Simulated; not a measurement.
# GdOF (P4/nmm): Hubbard U and Hund's J by constrained RPA

How strongly is the local Coulomb interaction screened in GdOF (P4/nmm)?

Calculated with an electronic-structure code; non-magnetic LDA, then constrained RPA, plane waves, PAW.

## 1. The starting structure

Symmetry: P4/nmm, No. 129, tetragonal system. Conventional cell: a = 3.895 Å, b = 3.895 Å, c = 5.550 Å, α = 90.00°, β = 90.00°, γ = 90.00°. Gd has 4 O at 2.28 Å and 4 F at 2.51 Å nearest. Nearest to O lie 4 Gd at 2.28 Å. Nearest to F lie 4 Gd at 2.51 Å. Farther neighbours and most contacts between anions are not listed.

The cell and positions are those that the Materials Project relaxed with its own functionals (PBE, PBE+U or r2SCAN), kept fixed. At the settings of the band run the largest force is still 0.46 eV/Å. The program's search for lower electronic states was switched off, so nothing shows that the state found is the lowest. Spin-orbit coupling is left out unless a step names it. The default PAW set here is soft_2. Its files were made with PBE.

## 2. LDA bands and orbital weights

This step: DFT, LDA, plane waves, PAW.

input.yaml

```yaml
crystal:
  lattice:
    - [0.0, -2.75409595, -2.75409595]
    - [-0.2622296, -2.74784685, 2.74784685]
    - [-5.53774441, 0.26423607, -0.26423607]
  atoms:
    - { symbol: Gd, position: [0.0, 0.5, 0.71340955] }
    - { symbol: Gd, position: [0.5, 0.0, 0.28659045] }
    - { symbol: O, position: [0.0, 0.0, 0.5] }
    - { symbol: O, position: [0.5, 0.5, 0.5] }
    - { symbol: F, position: [0.0, 0.0, 0.0] }
    - { symbol: F, position: [0.5, 0.5, 0.0] }
kpoints:
  mp_grid: { grid: [6, 6, 4] }
  band_path:
    path:
      - [[0.0, 0.0, 0.0], [0.0, 0.5, 0.0], [0.5, 0.5, 0.0], [0.0, 0.0, 0.0], [0.0, 0.0, 0.5], [0.0, 0.5, 0.5], [0.5, 0.5, 0.5], [0.0, 0.0, 0.5]]
      - [[0.0, 0.5, 0.0], [0.0, 0.5, 0.5]]
      - [[0.5, 0.5, 0.0], [0.5, 0.5, 0.5]]
    npoints: 10
hamiltonian:
  xc: lda
scf:
  occupations: { method: gaussian, width: 0.08 }
  n_extra_bands: 28
  max_iter: 150
  lower_state_search: "off"
output:
  eigenvalues: true
  forces: true
  stress: true
  fatbands: true
  write_density: true
  write_potential: true
  elf: true
  volumetric_format: npy
```

Launch:

```sh
$ dft run input.yaml --threads 4 --pin off --max-ram 9216MiB --backend cpu --events-out ev --progress --plain --runs-dir out
```

Numbers of over 12 decimals in the logs are rounded to 6 here.

Output:

```text
Gd: projections on atomic orbitals take those of the free atom [Kr 4d10] 4f7 5s2 5p6 5d1 6s2, of charge +0.00 (hamiltonian.pseudopotentials.projection_atoms); the dataset's partial waves leave at most 2.5e-4 of an orbital's norm unspanned inside its sphere
scf.n_extra_bands = 28 over 31 filled bands (N_el = 62.0): the run solves 59 bands
Engine: dft, aarch64-unknown-linux-gnu
Pseudopotentials: kind: paw
Pseudopotential: Gd, paw, valence charge 18, recommended cutoff 420 eV (normal), Gd.paw
Pseudopotential: O, paw, valence charge 6, recommended cutoff 420 eV (normal), O.paw
Pseudopotential: F, paw, valence charge 7, recommended cutoff 420 eV (normal), F.paw
Functional definition: SPW92
  exchange = slater_x
  correlation = pw_c
Crystal: 6 atoms, lattice volume = 84.199 Å³
Basis set: ecut = 420 eV, 1675 PW (Γ)
Bands: 59, of which v1, the nominal top of the filled ones, is band 31 counted from 1 (30 counted from 0)
Symmetry: 16 space group operations
Space group: P4/nmm (ITA 129), of the structure as read, at distance tolerance 4.4e-5 Å
k-points: 30 of 144
Non-local potential: Gd, projectors of the file, l = 0: 3, l = 1: 2, l = 2: 2, l = 3: 3
Non-local potential: O, projectors of the file, l = 0: 2, l = 1: 2, l = 2: 1
Non-local potential: F, projectors of the file, l = 0: 2, l = 1: 2, l = 2: 1
PAW form: soft (Blöchl's): semilocal exchange-correlation on the pseudo side does not see the compensation charge
PAW frozen core: Gd, regenerated for the run's functional, and the local potential with it (the file was generated under x = pbe(κ = 0.804, μ = 0.219515), c = pbe(β = 0.066725))
PAW frozen core: O, regenerated for the run's functional, and the local potential with it (the file was generated under x = pbe(κ = 0.804, μ = 0.219515), c = pbe(β = 0.066725))
PAW frozen core: F, regenerated for the run's functional, and the local potential with it (the file was generated under x = pbe(κ = 0.804, μ = 0.219515), c = pbe(β = 0.066725))
PAW one-centre angular grid: Gd, 590 points (default); XC on 64 Gauss nodes
PAW one-centre angular grid: O, 110 points (default); XC on 64 Gauss nodes
PAW one-centre angular grid: F, 110 points (default); XC on 64 Gauss nodes
Initial density: superposition of atomic densities (neutral atoms: chi_scale 0, normalization atom), corrected by the library's trained network
Initial wavefunctions: pseudopotential atomic-orbital guess
Functional: x = slater, c = lda
SCF iter   1: F=—  HF=-20949.148204 eV  |F-HF|=—  |Δ(HF+E_count)|=         —  Δρ=3.50e-2  dr2=8.46e-1  ethr=1.77e-3  ⟨swp⟩=5.1  Hψ=7200  notcnv=0  defer=308
preconditioner: auto → LDOS  [metal: Δε(μ)=0.000 eV  Ē_g=16.417 eV  σ=0.080 eV  W_gap=0.00  n_scr=28 (ndim 8)  ℏωp=30.8 eV  f_vac=0.101  D(μ)=77.20/eV (n_scr^D=2998)  β→1.0]
SCF iter   2: F=—  HF=-20949.477559 eV  |F-HF|=—  |Δ(HF+E_count)|=   3.29e-1  Δρ=1.22e-1  dr2=3.72e0  ethr=1.36e-3  ⟨swp⟩=2.0  Hψ=2787  notcnv=0  defer=457  recentre
SCF iter   3: F=—  HF=-20949.819256 eV  |F-HF|=—  |Δ(HF+E_count)|=   3.42e-1  Δρ=1.36e-1  dr2=4.61e0  ethr=1.36e-3  ⟨swp⟩=2.1  Hψ=2333  notcnv=0  defer=457
SCF iter   4: F=—  HF=-20949.076549 eV  |F-HF|=—  |Δ(HF+E_count)|=   7.43e-1  Δρ=3.58e-2  dr2=4.97e-1  ethr=1.36e-3  ⟨swp⟩=1.7  Hψ=2077  notcnv=0  defer=361
SCF iter   5: F=—  HF=-20949.003179 eV  |F-HF|=—  |Δ(HF+E_count)|=   7.34e-2  Δρ=1.04e-2  dr2=6.41e-2  ethr=8.02e-4  ⟨swp⟩=2.0  Hψ=1447  notcnv=0  defer=421
SCF iter   6: F=—  HF=-20949.016866 eV  |F-HF|=—  |Δ(HF+E_count)|=   1.37e-2  Δρ=2.96e-2  dr2=2.23e-1  ethr=1.03e-4  ⟨swp⟩=1.0  Hψ=1326  notcnv=0  defer=438  recentre
SCF iter   7: F=—  HF=-20948.994161 eV  |F-HF|=—  |Δ(HF+E_count)|=   2.27e-2  Δρ=6.20e-3  dr2=1.48e-2  ethr=1.03e-4  ⟨swp⟩=1.9  Hψ=1732  notcnv=0  defer=441
SCF iter   8: F=—  HF=-20948.995302 eV  |F-HF|=—  |Δ(HF+E_count)|=   1.14e-3  Δρ=1.15e-2  dr2=3.26e-2  ethr=2.39e-5  ⟨swp⟩=1.1  Hψ=1677  notcnv=0  defer=446  recentre
SCF iter   9: F=—  HF=-20948.991725 eV  |F-HF|=—  |Δ(HF+E_count)|=   3.58e-3  Δρ=1.70e-3  dr2=1.10e-3  ethr=2.39e-5  ⟨swp⟩=1.0  Hψ=1317  notcnv=0  defer=446
SCF iter  10: F=—  HF=-20948.991589 eV  |F-HF|=—  |Δ(HF+E_count)|=   1.36e-4  Δρ=2.14e-3  dr2=1.33e-3  ethr=1.78e-6  ⟨swp⟩=1.1  Hψ=1330  notcnv=0  defer=446
SCF iter  11: F=—  HF=-20948.991435 eV  |F-HF|=—  |Δ(HF+E_count)|=   1.53e-4  Δρ=2.72e-4  dr2=3.33e-5  ethr=1.78e-6  ⟨swp⟩=1.0  Hψ=1317  notcnv=0  defer=446
SCF iter  12: F=—  HF=-20948.991436 eV  |F-HF|=—  |Δ(HF+E_count)|=   1.02e-6  Δρ=1.85e-4  dr2=8.94e-6  ethr=5.37e-8  ⟨swp⟩=2.2  Hψ=1806  notcnv=0  defer=446
SCF iter  13: F=—  HF=-20948.991436 eV  |F-HF|=—  |Δ(HF+E_count)|=   5.33e-7  Δρ=2.18e-4  dr2=1.33e-5  ethr=1.44e-8  ⟨swp⟩=1.0  Hψ=1317  notcnv=0  defer=446
SCF iter  14: F=—  HF=-20948.991435 eV  |F-HF|=—  |Δ(HF+E_count)|=   1.29e-6  Δρ=6.83e-5  dr2=1.67e-6  ethr=1.44e-8  ⟨swp⟩=1.0  Hψ=1317  notcnv=0  defer=446
SCF iter  15: F=—  HF=-20948.991434 eV  |F-HF|=—  |Δ(HF+E_count)|=   1.60e-7  Δρ=1.03e-5  dr2=1.16e-7  ethr=2.70e-9  ⟨swp⟩=1.0  Hψ=1318  notcnv=0  defer=446
SCF iter  16: F=—  HF=-20948.991434 eV  |F-HF|=—  |Δ(HF+E_count)|=   1.72e-9  Δρ=2.10e-5  dr2=1.17e-7  ethr=1.61e-10  ⟨swp⟩=15.4  Hψ=12836  notcnv=0
SCF iter  17: F=—  HF=-20948.991434 eV  |F-HF|=—  |Δ(HF+E_count)|=   1.46e-8  Δρ=3.19e-5  dr2=2.58e-7  ethr=1.87e-10  ⟨swp⟩=1.0  Hψ=1317  notcnv=0
SCF iter  18: F=-20948.991434 eV  HF=-20948.991434 eV  |F-HF|=8.13e-8  |Δ(HF+E_count)|=   2.34e-8  Δρ=1.11e-5  dr2=3.14e-8  ethr=1.61e-10  ⟨swp⟩=6.7  Hψ=8290  notcnv=0
SCF 1 converged in 18 iterations: F = -20948.991434 eV  dr2 = 3.14e-8
  greatest PAW one-centre occupation: 0.991 electrons in one spin orbital (limit 2), on the Gd atom at site 1 (counted from 0), in its partial waves of l = 0
NSCF: frozen V_eff on 93 k-points
SCF converged after 18 iterations
Free energy (F): -20948.991434 eV
Harris-Foulkes:  -20948.991434 eV  (|F-HF|=8.13e-8)
Internal energy: -20948.718130 eV  (E = F + TS)
E sigma→0 (E₀):  -20948.854782 eV
Entropy (-TS):   -0.273305 eV (-45.551 meV/atom)
Fermi energy:    10.821053 eV
--- Per-component energies (eV) ---
  E_band       = 5.919425
  E_kinetic    = 1566.473882
  E_local      = -5637.966536  (includes V_loc(G=0)·N_el)
  E_nonlocal   = 859.690743
  E_hartree    = 2267.681555
  E_xc         = -763.893651
  E_vxc        = -893.687417  (∫ρ·V_xc dr)
  E_paw        = -13159.235264  (= ΣΔE_a)
  E_vpaw       = -423.961016  (= ΣTr[D̂ρ^β])
  E_aug_tail   = 0.008928  (compensation charges beyond the density's cutoff)
  E_ewald      = -6084.456200
  E_core_change = 2.978413  (= ΣΔE_core)
  E_smearing   = -0.273305  (= −TS)
  E_closure    = 0.000000  (closes the sum)
  Σ components = -20948.991434   (vs F -20948.991434, Δ=0.00e0)
--- Forces (eV/Å), atoms counted from 1 ---
  atom   1  Gd     0.45937940    -0.02191950     0.02191950
  atom   2  Gd    -0.45937940     0.02191950    -0.02191950
  atom   3  O      0.00000000    -0.00000000    -0.00000000
  atom   4  O      0.00000000     0.00000000     0.00000000
  atom   5  F      0.00000000     0.00000000     0.00000000
  atom   6  F      0.00000000    -0.00000000     0.00000000
  max |Σ_I F_I| component: 1.53e-16 eV/Å
--- Stress (GPa, compression-positive) ---
      -10.980217      -0.069483       0.069483
       -0.069483     -12.433096      -0.003315
        0.069483      -0.003315     -12.433096
  P = ⅓ Tr σ = -11.9488 GPa (-119.488 kbar)
--- Band table (eV; the first three rows and the last of 30) ---
  k-point 0: bands = [... 27 lower, 10.7421, 10.7887, 10.7887, 10.7950, 10.8085, 10.8753, 10.8753, 10.9410, ... 24 higher]
  k-point 1: bands = [... 27 lower, 10.7491, 10.7941, 10.7993, 10.7993, 10.8098, 10.8725, 10.8725, 10.8937, ... 24 higher]
  k-point 2: bands = [... 27 lower, 10.7558, 10.7766, 10.8105, 10.8105, 10.8429, 10.8561, 10.8574, 10.8726, ... 24 higher]
  k-point 29: bands = [... 27 lower, 10.7499, 10.7662, 10.7662, 10.8214, 10.8214, 10.8297, 10.8297, 11.0151, ... 24 higher]
```

Wall time 8 s (4 threads of Arm Neoverse V2, shared host); peak memory 0.56 GiB.

In the SCF lines HF is the Harris–Foulkes energy and dr2 the Hartree energy of the density residual, in eV; the loop may stop once dr2 is under the threshold and the program's other checks hold. Hψ counts applications of the Hamiltonian.

This step gave:

| Property | Result |
| --- | --- |
| pressure | -11.95 GPa |

The electronic bands at the labelled points (eV, zero at the Fermi level):

```tsv
point	band 29	band 30	band 31	band 32	band 33	band 34	band 35	band 36
Γ	-0.03	-0.03	-0.03	-0.01	0.05	0.05	0.12	0.12
halfway	-0.05	-0.03	-0.01	-0.01	0.00	0.05	0.10	0.16
X	-0.03	-0.03	-0.01	-0.01	0.07	0.07	0.09	0.09
halfway	-0.05	-0.05	0.00	0.00	0.05	0.05	0.16	0.16
M	-0.06	-0.06	0.00	0.00	0.06	0.06	0.21	0.21
halfway	-0.05	-0.04	-0.03	0.00	0.01	0.06	0.13	0.13
Γ	-0.03	-0.03	-0.03	-0.01	0.05	0.05	0.12	0.12
halfway	-0.03	-0.02	-0.02	-0.01	0.05	0.05	0.07	0.09
Z	-0.04	-0.01	-0.01	0.02	0.04	0.04	0.05	0.05
halfway	-0.03	-0.02	-0.02	0.00	0.02	0.05	0.08	0.11
R	-0.04	-0.04	-0.03	-0.03	0.06	0.06	0.14	0.14
halfway	-0.04	-0.04	-0.04	-0.04	0.07	0.07	0.15	0.15
A	-0.05	-0.05	0.00	0.00	0.01	0.01	0.19	0.19
halfway	-0.08	-0.03	-0.02	0.00	0.01	0.07	0.13	0.13
Z	-0.04	-0.01	-0.01	0.02	0.04	0.04	0.05	0.05
jump to X	-0.03	-0.03	-0.01	-0.01	0.07	0.07	0.09	0.09
halfway	-0.04	-0.04	-0.02	-0.02	0.07	0.07	0.12	0.12
R	-0.04	-0.04	-0.03	-0.03	0.06	0.06	0.14	0.14
jump to M	-0.06	-0.06	0.00	0.00	0.06	0.06	0.21	0.21
halfway	-0.06	-0.06	0.00	0.00	0.03	0.03	0.20	0.20
A	-0.05	-0.05	0.00	0.00	0.01	0.01	0.19	0.19
```

Of the projections kept (Gd 5d, Gd 4f, O 2p, F 2p), the largest for each band there; the rest of the weight can lie on other orbitals:

```tsv
point	band 29	band 30	band 31	band 32	band 33	band 34	band 35	band 36
Γ	Gd 4f 1.00	Gd 4f 1.00	Gd 4f 0.99	Gd 4f 1.00	Gd 4f 0.97	Gd 4f 0.97	Gd 4f 0.90	Gd 4f 0.93
X	Gd 4f 0.99	Gd 4f 0.99	Gd 4f 0.99	Gd 4f 0.99	Gd 4f 0.93	Gd 4f 0.93	Gd 4f 0.96	Gd 4f 0.96
M	Gd 4f 1.00	Gd 4f 1.00	Gd 4f 1.00	Gd 4f 1.00	Gd 4f 0.96	Gd 4f 0.96	Gd 4f 0.90	Gd 4f 0.90
Γ	Gd 4f 1.00	Gd 4f 1.00	Gd 4f 0.99	Gd 4f 1.00	Gd 4f 0.97	Gd 4f 0.97	Gd 4f 0.90	Gd 4f 0.93
Z	Gd 4f 1.00	Gd 4f 0.99	Gd 4f 0.99	Gd 4f 0.98	Gd 4f 0.96	Gd 4f 0.97	Gd 4f 0.97	Gd 4f 0.97
R	Gd 4f 0.99	Gd 4f 0.99	Gd 4f 1.00	Gd 4f 1.00	Gd 4f 0.94	Gd 4f 0.94	Gd 4f 0.94	Gd 4f 0.94
```

Electrostatic potential energy in the ac plane at fractional y = 0.000, with atoms of Gd and O and F within 0.2 Å of it. With pseudopotentials it is smooth inside the atoms' cores, unlike the true potential.

Values in eV, 19 rows by 14 columns, each cell a mean:
```
-34 -27  -3  14  14  14  14  14  14  14  14  12 -13 -30
-17  -8  10  14  15  15  14  14  14  15  15  14   5 -12
 11  13  14  15  15  15  15  15  15  15  15  15  14  13
 14  14  14  15  15  15  15  15  15  15  15  15  14  14
 14  14  14  14  15  15  15  15  15  15  15  14  14  14
 14  14  14  15  15  15  15  15  15  15  15  15  14  14
  6  10  14  15  15  14  14  14  14  14  15  14  13   9
-20 -12   7  14  14  13  13  13  13  14  14  13   1 -15
-36 -30  -7  12  12  11  10   9  10  11  13   9 -16 -33
-38 -32 -10  10   9   5   1  -1   2   6  10   7 -19 -35
-28 -20   0   8   2 -10 -17 -19 -16  -6   4   8  -7 -23
 -1   4   9   4 -10 -25 -31 -32 -30 -21  -5   7   9   2
 13  12   9   0 -18 -31 -36 -37 -35 -28 -12   4  11  13
 14  13   9  -1 -19 -33 -37 -38 -36 -29 -14   3  11  13
 14  13  10   2 -15 -29 -34 -36 -34 -25 -10   5  11  14
 13  13  11   7  -3 -17 -25 -27 -23 -13   0   8  12  13
 -5   2  11  10   6  -2  -8 -10  -7   1   7  11   9   0
-32 -25  -1  12  11   9   7   6   7   9  11  11 -10 -27
-36 -32  -9  12  13  12  11  11  11  12  13   9 -19 -34
```
Columns run along a (3.9 Å; values clipped at the 3rd and 97th percentile), rows up along c (5.6 Å). Atoms in or near the plane, at fractional coordinates: Gd at (0.50, 0.29), O at (0.00, 0.50), F at (0.00, 0.00).

Valence density in the ac plane at fractional y = 0.000, with atoms of Gd and O and F within 0.2 Å of it. It is the smooth field of the valence electrons, not physical close to the nuclei.

Ten even steps from '_' (0 e/Å³) to '@' (13 e/Å³), each cell a mean:
```
##==..__________________::++
::..______________________..
____________________________
____________________________
____________________________
____________________________
____________________________
::..______________________..
==--..__________________..==
++--..__________________::==
--::________......______..::
..________::==++--..________
________..==##@@##--..______
________..==%%@@##--..______
________..--**##++::________
__________..::::::__________
..________________________..
++--..__________________..==
@@**..__________________::##
```
Columns run along a (3.9 Å), rows up along c (5.6 Å). Atoms in or near the plane, at fractional coordinates: Gd at (0.50, 0.29), O at (0.00, 0.50), F at (0.00, 0.00).

[end of part 1 of 2]

[Paths, hosts, dates, memory and timing lines, banners, echoed tables and standing remarks are left out of the program output.]

[Logs are printed without paths, hosts, clocks, repeated set-up lines and the standing remarks that a program may print on its own settings, such as how far it seeks lower states.]

[Runs of the session that timed out or met a known fault of the program may be left out.]

[Hosts, paths, dates, database ids (printed as entryN), source tags and the programs' standing remarks are cut or masked in the printed files.]
